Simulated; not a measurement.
# SnO2 (P4_2/mnm): V_Sn, q = −1, part 2 of 2

Wanted: the geometry of V_Sn at charge −1 in SnO2 (P4_2/mnm), and the states that it brings. We take a cell of 72 host atoms with 1 Sn taken out.

Plane-wave PAW DFT, r2SCAN and PBEsol; relaxation and single points of a defect supercell at fixed charge in a uniform background.

So far: The structure; Geometry, r2SCAN.

**3. Single point**

Level of this step: plane-wave PAW DFT, r2SCAN; single point of a charged defect supercell on the structure relaxed with r2SCAN; PAW set soft_1.

Defect states can disperse in a cell of this size, so the energy is taken again at a 2×2×2 shifted mesh, on the relaxed structure. This run also reports how far each state near the gap is spread, and the spin density at the nuclei.

The sampling is now a 2×2×2 shifted mesh.

qm1_M1.point/input.yaml reads:

```yaml
crystal:
  checkpoint: "../qm1_M1.relax.run"
  host: checkpoint
total_charge: -1
basis:
  ecutwfc: 500
  xc_grid: 2
hamiltonian:
  xc: r2scan
  pseudopotentials: { kind: paw, paw: { folder: soft_1 } }
kpoints:
  mp_grid: { grid: [2, 2, 2], shift: [0.5, 0.5, 0.5] }
magnetization:
  spin_polarized: true
  initial_magnetization: 1
  spin_locking: { lock_magnetization: hard }
scf:
  occupations: { method: fermi_dirac, width: 0.01 }
  max_iter: 80
output:
  forces: true
  eigenvalues: true
  charged_corrections:
    epsilon: [4.6, 4.6, 4.91]
    static_epsilon: [13.48, 13.48, 10.42]
    defect_position: [0.5, 0.5, 0.666667]
  eigenstates: { localisation: true }
  populations: true
  efg: {}
  band_densities: [{ bands: [v1, v1] }, { bands: [c1, c1] }]
  write_density: true
  write_potential: true
  volumetric_format: npy
checkpoint:
  read: "../qm1_M1.relax.run"
  write: "../qm1_M1.point.run"
  compress: false
  write_wavefunctions: false
  write_every: 100000
```

Launch:

```
$ dft run input.yaml --threads 8 --pin off --max-ram 15073MiB --backend cpu --events-out ev --progress --plain --runs-dir out
```

Numbers of over 12 decimals in the logs are rounded to 6 here.

What it wrote:

```text
[...]
crystal.checkpoint: the structure is that of <dir>, a `relax` run, at its step 14: its result, under r2scan at a charge of -1 e; 71 atoms read, 0 with a starting moment; crystal.structure_sha256 for this input is
Sn: output.efg is read without spin–orbit coupling, which moves field gradients at and beside such atoms by some per cent and up to a factor of two; PAW files take it under magnetization.noncollinear and magnetization.spin_orbit
[...]
Crystal: 71 atoms, lattice volume = 869.415 Å³
Basis set: ecut = 500 eV, 22119 PW (Γ), exchange–correlation on 144×144×144 points (8 copies of the dense FFT grid, shifted against one another)
Bands: 377, of which v1, the nominal top of the filled ones, is band 306 counted from 1 (305 counted from 0)
Symmetry: 1 space group operations
[...]
k-points: 4 of 8 (time reversal used)
[...]
Stability of the state it starts from, as read at its close in the collinear treatment: not read, because the mixer in use, unlike msr1, does not test its closes by its own steps (another_mixer); its run was given moments
Starting moments: Σ|m| = 1 μB on 71 of 71 sites; this step starts from the density that it was given
[...]
SCF iter  11: F=-166169.993856 eV  HF=-166169.993856 eV  |F-HF|=1.44e-8  |Δ(HF+E_count)|=   4.19e-8  Δρ=2.25e-6 (↑1.97e-6 ↓2.25e-6)  dr2=8.04e-8  dr2_τ=8.20e-10  dr2_m=1.89e-9  M=1.000 μB ∫|m|=3.258 μB  ethr=1.64e-11  ⟨swp⟩=12.0  Hψ=19899  notcnv=0
SCF 1 converged in 11 iterations: F = -166169.993856 eV  dr2 = 8.04e-8
[...]
this state was not tested for a lower state beside it, because the mixer in use, unlike msr1, does not test its closes by its own steps (another_mixer; see scf.mixing.algorithm and scf.lower_state_search)
SCF converged after 11 iterations
Magnetization: 1.0000 μB (306.0000 up, 305.0000 down)
Absolute magnetization: 3.2698 μB (∫|ρ↑−ρ↓|, with the PAW one-centre terms)
[...]
Per-site moments (μB) at R_I (Å): [(-7.47158021690595e-5, 0.850125), (9.786622949614835e-6, 0.847184), (0.0040021, 0.850360), [... 68 left out ...]
Free energy (F): -166169.993856 eV
[...]
Internal energy: -166169.993856 eV  (E = F + TS)
E sigma→0 (E₀):  -166169.993856 eV
Fermi energy:    8.934817 (↑ 8.904062, ↓ 8.983297) eV
[...]
--- Forces (eV/Å), atoms counted from 1 ---
  atom   1  Sn    -0.00524282     0.00401327    -0.01789470
  atom   2  Sn     0.00399158     0.00376128     0.00135448
  [... 15 atoms left out ...]
  atom  18  O     -0.00482730    -0.00346506    -0.02383677
  [... 9 atoms left out ...]
  atom  28  O      0.00107803    -0.01244208     0.01133345
  [... 5 atoms left out ...]
  atom  34  O     -0.00874216    -0.00150249    -0.01558572
  atom  35  O      0.00031440    -0.00133046    -0.00979372
  [... 9 atoms left out ...]
  atom  45  O      0.00879079     0.01267360     0.00663532
  [... 5 atoms left out ...]
  atom  51  O      0.01307339    -0.00678109     0.00043415
  [... 1 atom left out ...]
  atom  53  O      0.00310018     0.00484598    -0.01182389
  [... 2 atoms left out ...]
  atom  56  Sn     0.00596297    -0.01237646    -0.02192566
  [... 5 atoms left out ...]
  atom  62  Sn    -0.02253647     0.01202173    -0.04701850
  [... 7 atoms left out ...]
  atom  70  O      0.01137721     0.00136291    -0.00261885
  [... 1 atom left out ...]
  max |Σ_I F_I| component: 2.67e-3 eV/Å
--- PAW observables at the nuclei: V_zz in 10²¹ V/m², potentials from the cell's mean, atoms counted from 1 ---
  [... 34 lines on atoms farther from the defect left out ...]
  atom  18  O  V_zz =    +8.149496   η = 0.8961   by run symmetry: allowed
            electrostatic potential = -627.575216 V   contact ρ = 2157.828292 e/Å³   contact ρ_s (e/Å³): all electrons +0.142293, valence +0.269709
  [... 18 lines on atoms farther from the defect left out ...]
  atom  28  O  V_zz =   +10.278997   η = 0.5384   by run symmetry: allowed
[...]
atom  34  O  V_zz =   +19.351876   η = 0.7768   by run symmetry: allowed
[...]
atom  35  O  V_zz =   -10.518423   η = 0.1814   by run symmetry: allowed
[...]
atom  45  O  V_zz =   +19.106457   η = 0.7866   by run symmetry: allowed
[...]
atom  51  O  V_zz =   +10.233052   η = 0.5512   by run symmetry: allowed
[...]
atom  53  O  V_zz =   -10.516741   η = 0.1780   by run symmetry: allowed
[...]
atom  56  Sn V_zz =    -9.465123   η = 0.2499   by run symmetry: allowed
[...]
atom  62  Sn V_zz =    -9.448857   η = 0.2329   by run symmetry: allowed
[...]
atom  70  O  V_zz =   +18.435826   η = 0.4271   by run symmetry: allowed
[...]
F Makov-Payne    = n/a  (the rows are of the electrons' constant alone; dft place-levels tells what screens the charge)
[...]
--- Band table (eV; the first three rows and the last of 8) ---
[...]
[... further k-points left out ...]
--- Löwdin populations: 71 sites ---
  site symbol       q [e]    m [muB]
     0     Sn     12.1565    -0.0004
     1     Sn     12.1525    -0.0002
  [... 15 atoms left out ...]
    17      O      6.8312     0.0783
  [... 9 atoms left out ...]
    27      O      6.8490    -0.0116
  [... 5 atoms left out ...]
    33      O      6.4882     0.8479
    34      O      6.8630     0.0032
  [... 9 atoms left out ...]
    44      O      6.4921     0.8382
  [... 5 atoms left out ...]
    50      O      6.8475    -0.0195
  [... 1 atom left out ...]
    52      O      6.8629     0.0035
  [... 2 atoms left out ...]
    55     Sn     12.1491    -0.0161
  [... 5 atoms left out ...]
    61     Sn     12.1489    -0.0165
  [... 7 atoms left out ...]
    69      O      6.4496    -0.8599
  [... 1 atom left out ...]
  spilling = 0.005106 (of n_electrons = 611.000000)
--- Band densities, each state counted as filled ---
  window                                       electrons  max residual (eV)  cut levels
  bands: [v1, v1]                    1.000000 + 1.000000             4.9e-4           0
  bands: [c1, c1]                    1.000000 + 1.000000             4.3e-4           0
```

The job ended after 3.4 min (8 threads of Arm Neoverse V2, shared host; peak memory 13 GiB; 26 min of CPU time).

Under r2SCAN at a 2×2×2 shifted mesh the largest force component on this structure is 0.05 eV/Å.

States next to the filling edge at the first k-point, on the run's own zero (eigenstates.tsv). The participation number counts the atoms that a state is spread over, of 71; bands count from 0.

```
spin  band  energy (eV)  occupation  participation  largest share on  share
down   299        8.078        1.00           23.5               O18   0.14
down   300        8.297        1.00            5.7               O51   0.31
down   301        8.357        1.00            4.9               O28   0.37
down   302        8.424        1.00            6.5               O51   0.27
down   303        8.628        1.00            5.4               O51   0.29
down   304        8.687        1.00            3.7               O18   0.47
down   305        9.291        0.00            2.2               O45   0.66
down   306        9.335        0.00            2.1               O34   0.68
down   307       11.418        0.00           67.8              Sn67   0.02
down   308       12.822        0.00           46.5              Sn44   0.04
down   309       12.987        0.00           48.3              Sn61   0.05
  up   300        8.078        1.00           12.0               O18   0.25
  up   301        8.258        1.00            8.9               O51   0.22
  up   302        8.373        1.00            6.3               O18   0.29
  up   303        8.441        1.00            5.8               O28   0.30
  up   304        8.594        1.00            4.3               O51   0.42
  up   305        8.626        1.00            4.9               O28   0.33
  up   306        9.184        0.00            1.8               O70   0.75
  up   307       11.402        0.00           67.8               Sn8   0.02
  up   308       12.810        0.00           46.8              Sn32   0.04
  up   309       12.984        0.00           49.6              Sn61   0.05
  up   310       13.136        0.00           56.1               Sn8   0.05
```

Under r2SCAN at the first k-point of a 2×2×2 shifted mesh, the highest filled state is spin down, spread over 4 of 71 atoms, and the lowest empty one, 0.50 eV above it, is spin up, spread over 2 of 71 atoms.

Valence electrons by atom (Löwdin), nearest atoms first, with the excess over far atoms of the same element, which can also hold differences between inequivalent host sites (the log counts sites from 0):

```
atom  distance from the centre (Å)  electrons  excess
 O70                          2.02      6.450  -0.418
 O18                          2.09      6.831  -0.036
 O51                          2.16      6.847  -0.020
 O28                          2.17      6.849  -0.018
 O45                          2.25      6.492  -0.375
 O34                          2.26      6.488  -0.379
Sn62                          3.18     12.149  -0.004
Sn56                          3.18     12.149  -0.004
```

The largest moments in the atoms' spheres: O70 -0.74, O34 0.73, O45 0.72, O24 0.09, O48 0.08, O18 0.07 μB.

Spin density in the ab plane at fractional z = 0.667, through the centre, with atoms of Sn and O within 0.45 Å of it.

Ten even steps from '0' (-1.5 e/Å³) to '9' (0.1 e/Å³), each cell a mean:
```
999999999999999999999999999
999999999999999999999999999
999999999999999999999999999
999999999999999999999999999
999999999999999999999999999
999999999999999988999999999
999999999999999876899999999
999999999999999840789999999
999999999999999874058999999
999999999999999997578999999
999999999999999999889999999
999999999999999999999999999
999999999999999999999999999
999999999999999999999999999
999999999999999999999999999
999999999999999999999999999
999999999999999999999999999
999999999999999999999999999
999999999999999999999999999
999999999999999999999999999
999999999999999999999999999
999999999999999999999999999
999999999999999999999999999
999999999999999999999999999
```
Columns run along a (9.5 Å), rows up along b (9.5 Å). Atoms in or near the plane, at fractional coordinates: Sn at (0.00, 0.00), O at (0.15, 0.15), O at (0.34, 0.34), Sn at (0.00, 0.50), O at (0.15, 0.65), O at (0.34, 0.85), Sn at (0.50, 0.00), O at (0.65, 0.15), O at (0.85, 0.34), O at (0.65, 0.65), O at (0.85, 0.85).

Valence density in the ab plane at fractional z = 0.667, through the centre, with atoms of Sn and O within 0.45 Å of it. It is the smooth field of the valence electrons, not physical close to the nuclei.

Values in units of 1e0 e/Å³, 13 rows by 16 columns, each cell a mean:
```
5.1 0.8 0.1 0.1 0.2 0.6 0.7 4.0 4.9 0.7 0.1 0.0 0.2 0.5 0.6 3.7
0.2 0.1 0.1 0.1 1.4 5.4 2.3 0.4 0.2 0.1 0.1 0.1 1.0 4.9 2.6 0.4
0.0 0.1 0.1 0.2 0.9 3.0 1.3 0.1 0.0 0.1 0.1 0.2 0.8 3.2 1.7 0.2
0.1 0.6 2.0 0.8 0.2 0.2 0.1 0.0 0.0 0.4 1.6 0.8 0.2 0.2 0.1 0.0
0.2 1.8 6.1 2.2 0.2 0.0 0.0 0.0 0.1 1.6 6.0 2.0 0.2 0.1 0.1 0.1
2.8 0.9 1.1 0.4 0.1 0.0 0.0 0.0 0.0 0.3 1.0 0.3 0.1 0.1 0.2 1.9
8.9 1.5 0.1 0.0 0.0 0.1 0.0 0.0 0.0 0.0 0.0 0.0 0.0 0.1 0.5 6.4
1.7 0.3 0.1 0.1 0.5 1.9 0.9 0.1 0.0 0.0 0.0 0.0 0.4 1.6 1.2 1.3
0.1 0.1 0.1 0.2 1.3 5.9 2.8 0.2 0.0 0.0 0.0 0.1 1.0 5.7 3.4 0.4
0.0 0.2 0.4 0.3 0.4 1.0 0.5 0.1 0.0 0.1 0.4 0.3 0.4 1.1 0.7 0.1
0.1 1.4 4.8 1.7 0.2 0.1 0.1 0.1 0.1 1.2 4.8 1.9 0.2 0.1 0.1 0.1
0.7 1.3 3.8 1.4 0.1 0.1 0.1 0.5 0.7 1.2 3.8 1.6 0.2 0.1 0.1 0.5
7.4 1.3 0.3 0.1 0.0 0.1 0.5 5.7 7.2 1.1 0.3 0.1 0.0 0.1 0.5 5.4
```
Columns run along a (9.5 Å), rows up along b (9.5 Å). Atoms in or near the plane, at fractional coordinates: Sn at (0.00, 0.00), O at (0.15, 0.15), O at (0.34, 0.34), Sn at (0.00, 0.50), O at (0.15, 0.65), O at (0.34, 0.85), Sn at (0.50, 0.00), O at (0.65, 0.15), O at (0.85, 0.34), O at (0.65, 0.65), O at (0.85, 0.85).

Electrostatic potential energy in the ab plane at fractional z = 0.667, through the centre, with atoms of Sn and O within 0.45 Å of it. With pseudopotentials it is smooth inside the atoms' cores, unlike the true potential.

Ten even steps from '0' (-28 eV) to '9' (18 eV), each cell a mean:
```
842689999862486258899998427
225789998665222378999977632
567889972016666788999610376
888888850006888888888300278
999988873148999998888611589
999988888899999988888878999
998646888899999974578888999
995001788999999820048888999
784001799999999820038888887
356436999999999963378988764
424789999999999999999988623
962689999999999999999987428
952689999999999999999998427
225789999899999999999987632
567889983138999999999721366
888888860006999999988400178
999988872038999999888610389
999988888789999999888877899
998657888899999985578888999
996102788899999830048888998
784001799888777720038888887
346326999886433652379998753
523789999873253268899988523
962689999862698248999987439
```
Columns run along a (9.5 Å; values clipped at the 3rd and 97th percentile), rows up along b (9.5 Å). Atoms in or near the plane, at fractional coordinates: Sn at (0.00, 0.00), O at (0.15, 0.15), O at (0.34, 0.34), Sn at (0.00, 0.50), O at (0.15, 0.65), O at (0.34, 0.85), Sn at (0.50, 0.00), O at (0.65, 0.15), O at (0.85, 0.34), O at (0.65, 0.65), O at (0.85, 0.85).

**4. Single point, PBEsol**

PBEsol on the same structure is run to see how far the result rests on the functional, though not on the errors that semilocal functionals share; the sampling changes too, to one point at (¼, ¼, ¼), so differences hold both changes. This run also reports how far each state near the gap is spread, and the spin density at the nuclei.

The sampling is now one point at (¼, ¼, ¼).

qm1_M1.pbesol/input.yaml reads:

```yaml
crystal:
  checkpoint: "../qm1_M1.relax.run"
  host: checkpoint
total_charge: -1
basis:
  ecutwfc: 420
  xc_grid: 2
hamiltonian:
  xc: pbesol
  pseudopotentials: { kind: paw, paw: { folder: soft_1 }, xc_functional: pbe }
kpoints:
  mp_grid: { grid: [1, 1, 1], shift: [0.25, 0.25, 0.25] }
magnetization:
  spin_polarized: true
  initial_magnetization: 1
  spin_locking: { lock_magnetization: hard }
scf:
  occupations: { method: fermi_dirac, width: 0.01 }
  max_iter: 80
output:
  forces: true
  eigenvalues: true
  charged_corrections:
    epsilon: [4.6, 4.6, 4.91]
    static_epsilon: [13.48, 13.48, 10.42]
    defect_position: [0.5, 0.5, 0.666667]
  eigenstates: { localisation: true }
  populations: true
  efg: {}
checkpoint:
  write: "../qm1_M1.pbesol.run"
  compress: false
  write_wavefunctions: false
  write_every: 100000
```

What it wrote:

```text
[...]
Crystal: 71 atoms, lattice volume = 869.415 Å³
Basis set: ecut = 420 eV, 16953 PW (Γ), exchange–correlation on 128×128×144 points (8 copies of the dense FFT grid, shifted against one another)
Bands: 377, of which v1, the nominal top of the filled ones, is band 306 counted from 1 (305 counted from 0)
Symmetry: 1 space group operations
[...]
k-points: 1
[...]
Starting moments: Σ|m| = 2.29399 μB on 3 of 71 sites
[...]
SCF iter   1: F=—  HF=-163754.467252 eV  |F-HF|=—  |Δ(HF+E_count)|=         —  Δρ=3.91e-2 (↑3.81e-2 ↓3.91e-2)  dr2=4.15e1  dr2_m=1.02e0  M=1.000 μB ∫|m|=3.196 μB  β_m=1.00  ethr=3.10e-3  ⟨swp⟩=5.0  Hψ=2739  notcnv=0  defer=101
[...]
atom  70  O  V_zz =   +11.047614   η = 0.6741   by run symmetry: allowed
[...]
--- Band table (eV) ---
[...]
--- Löwdin populations: 71 sites ---
  site symbol       q [e]    m [muB]
     0     Sn     12.2935    -0.0009
     1     Sn     12.2890    -0.0004
[...]
17      O      6.7261     0.1717
[...]
27      O      6.7450     0.0078
[...]
33      O      6.5327     0.6426
    34      O      6.7973     0.0036
[...]
44      O      6.5475     0.6109
  [... 5 atoms left out ...]
    50      O      6.7387     0.0092
  [... 1 atom left out ...]
    52      O      6.7971     0.0045
  [... 2 atoms left out ...]
    55     Sn     12.2829    -0.0133
  [... 5 atoms left out ...]
    61     Sn     12.2830    -0.0132
  [... 7 atoms left out ...]
    69      O      6.4978    -0.6667
  [... 1 atom left out ...]
  spilling = 0.004978 (of n_electrons = 611.000000)
[key lines of the parts left out:]
SCF converged after 23 iterations
Magnetization: 1.0000 μB (306.0000 up, 305.0000 down)
Free energy (F): -163747.184829 eV
Fermi energy:    8.777987 (↑ 8.765000, ↓ 8.788373) eV
```

The job ended after 45 s (8 threads; peak memory 3.3 GiB).

Under PBEsol at one point at (¼, ¼, ¼) the largest force component on this structure is 0.65 eV/Å, so it isn't at rest in these settings.

Under PBEsol at one point at (¼, ¼, ¼), the highest filled state is spin down, spread over 7 of 71 atoms, and the lowest empty one, 0.24 eV above it, is spin up, spread over 3 of 71 atoms.

The largest moments in the atoms' spheres: O70 -0.57, O34 0.55, O45 0.52, O18 0.15, O24 0.11, O48 0.10 μB.

**5. Summary of results**

```yaml
charge: −1
total_moment: 1.00 μB, locked in the input
energy_gained_in_the_first_finished_relaxation_of_this_state_as_set_up: 2.29 eV, from the randomly displaced start
largest_displacement_from_the_ideal_sites_r2scan: 0.29 Å
atoms_nearest_to_the_centre_r2scan: O 2.02, O 2.09, O 2.16, O 2.17, O 2.25, O 2.26 Å
highest_filled_state_at_the_first_k_point_r2scan_2x2x2_shifted_mesh: spin down, spread over 4 of 71 atoms
lowest_empty_state_at_the_first_k_point_r2scan_2x2x2_shifted_mesh: 0.50 eV above it, spin up, spread over 2 of 71 atoms
largest_moment_in_an_atom_s_sphere_r2scan_2x2x2_shifted_mesh: -0.74 μB on O70; 2 others come within a tenth of that
highest_filled_state_at_the_first_k_point_pbesol_one_point_at: spin down, spread over 7 of 71 atoms
lowest_empty_state_at_the_first_k_point_pbesol_one_point_at: 0.24 eV above it, spin up, spread over 3 of 71 atoms
largest_moment_in_an_atom_s_sphere_pbesol_one_point_at: -0.57 μB on O70; 2 others come within a tenth of that
```

**Reading.** With three holes on this vacancy, spin 3/2 (3 μB) is the likely ground state, so this state at a lower moment may be an excited one. At charge −1 the cell relaxes by 2.29 eV from its start (a figure that depends in part on that start) in its first finished relaxation; after the last one (r2SCAN) atoms stand up to 0.29 Å from the ideal sites; at the first k-point (r2SCAN, 2×2×2 shifted mesh) the highest filled state is spread over 4 of 71 atoms and the lowest empty one lies 0.50 eV above it. The energy fell by 2.285 eV from the randomly displaced start; against the sites as typed, O34 ends farthest off, by 0.29 Å, once the mean shift is taken out. Keep in mind (r2SCAN results): r2SCAN makes the gap too small and tends to spread out bound carriers; spin–orbit coupling, which can matter with heavy atoms, is left out.

[Logs are printed without paths, hosts, clocks, repeated set-up lines and the standing remarks that a program may print on its own settings, such as how far it seeks lower states.]

[Hosts, paths, dates, database ids (printed as entryN), source tags and the programs' standing remarks are cut or masked in the printed files.]

[A defect's name tells the site on which it was built; relaxed atoms can leave that site.]

[For some hosts the program warned that the k-mesh of the response run may be too coarse for force constants and the static dielectric constant; such warnings are not shown here.]
